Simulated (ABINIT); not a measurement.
H6PbCNCl3 (Pm), treated twice.

Symmetry: Pm, No. 6, monoclinic system. The conventional cell has a = 5.753 Å, b = 5.765 Å, c = 5.855 Å, α = 90.00°, β = 90.03°, γ = 90.00°. Nearest to H lie 1 C at 1.09 Å. H has 1 C at 1.09 Å nearest. Nearest to H lie 1 N at 1.04 Å. Nearest to Pb lie 6 Cl at 2.88 to 2.99 Å. Nearest to C lie 3 H at 1.09 Å and 1 N at 1.49 Å. Farther neighbours and most contacts between anions are not listed.

```xyz
12
Lattice="5.7528 0.0000 0.0000 0.0000 5.7647 0.0000 -0.0026 0.0000 5.8552" Properties=species:S:1:pos:R:3 pbc="T T T"
H     5.0574    2.8823    4.6281
H     4.6784    1.9835    0.2775
H     4.6784    3.7812    0.2775
H     1.3187    2.0425    5.7295
H     1.3187    3.7222    5.7295
H     0.9829    2.8823    1.2671
Pb    2.7255    0.0000    2.8332
C     5.1420    2.8823    5.7196
N     0.8337    2.8823    0.2385
Cl    2.4590    0.0000    5.7121
Cl    2.4677    2.8823    3.0449
Cl    5.5896    0.0000    2.5743
```

The cell and positions are those that the Materials Project relaxed with its own functionals (PBE, PBE+U or r2SCAN), kept fixed. Spin-orbit coupling is left out unless a run names it.

The first (ABINIT, G0W0 on PBEsol, norm-conserving files, 2×2×2 mesh, 167 bands, screening to 103.4 eV, Godby-Needs plasmon pole) moved the gap on the mesh from 2.46 eV to 4.08 eV.

**Question.** What gap does the second give (ABINIT, evGW on PBEsol, norm-conserving files, 2×2×2 mesh, 167 bands, screening to 103.4 eV, Godby-Needs plasmon pole, carried to self-consistency)?

4.78 eV, that is +0.70 eV from the first. Updating W too weakens the screening and widens the gap further.

The 2×2×2 mesh is coarse for this cell, which bears on the long-range parts of exchange and screening.

Where an edge is built on 6p states of lead, bismuth or thallium, scalar-relativistic gaps usually stand too wide, by a few tenths to over one eV.

Wall times in the study that this comes from, which may hold more runs than are used here (ABINIT, PBEsol, H6PbCNCl3, 12 atoms, cutoff 37 Ha), all on 8 MPI ranks of AMD EPYC 7B13 (Zen 3), shared host:

| run | k-mesh | bands | screening cutoff | frequencies | runs | wall time |
| --- | --- | --- | --- | --- | --- | --- |
| SCF | 4×4×4 | – | – | – | 1 | 2.2 min |
| states at fixed density | 2×2×2 | 183 | – | – | 1 | 3.2 min |
| screening | 2×2×2 | 167 | 3.8 Ha | plasmon pole | 1 | 92 s |
| G0W0 self-energy | 2×2×2 | 167 | 3.8 Ha | plasmon pole | 1 | 21 s |
| screening, one cycle | 2×2×2 | 167 | 3.8 Ha | plasmon pole | 6 | 54 s to 1.7 min each |
| evGW self-energy, one cycle | 2×2×2 | 167 | 3.8 Ha | plasmon pole | 3 | 5.4 min each |

Each time is that of one step. Some steps read the files of earlier runs, which need not all be listed here.

[Paths, hosts, dates, memory and timing lines, banners, echoed tables and standing remarks are left out of the program output.]

[Logs are printed without paths, hosts, clocks, repeated set-up lines and the standing remarks that a program may print on its own settings, such as how far it seeks lower states.]

[Runs of the session that timed out or met a known fault of the program may be left out.]

[Hosts, paths, dates, database ids (printed as entryN), source tags and the programs' standing remarks are cut or masked in the printed files.]

[G0W0 gaps are taken among the corrected bands and points alone; a level outside them can change the order at an edge.]

[Where the unnamed code stands beside ABINIT at settings called matched, ABINIT's density can come from a denser mesh and the files from another edition; pairs whose starting gaps differed by over 0.03 eV were left out, so agreement reads better than it is.]
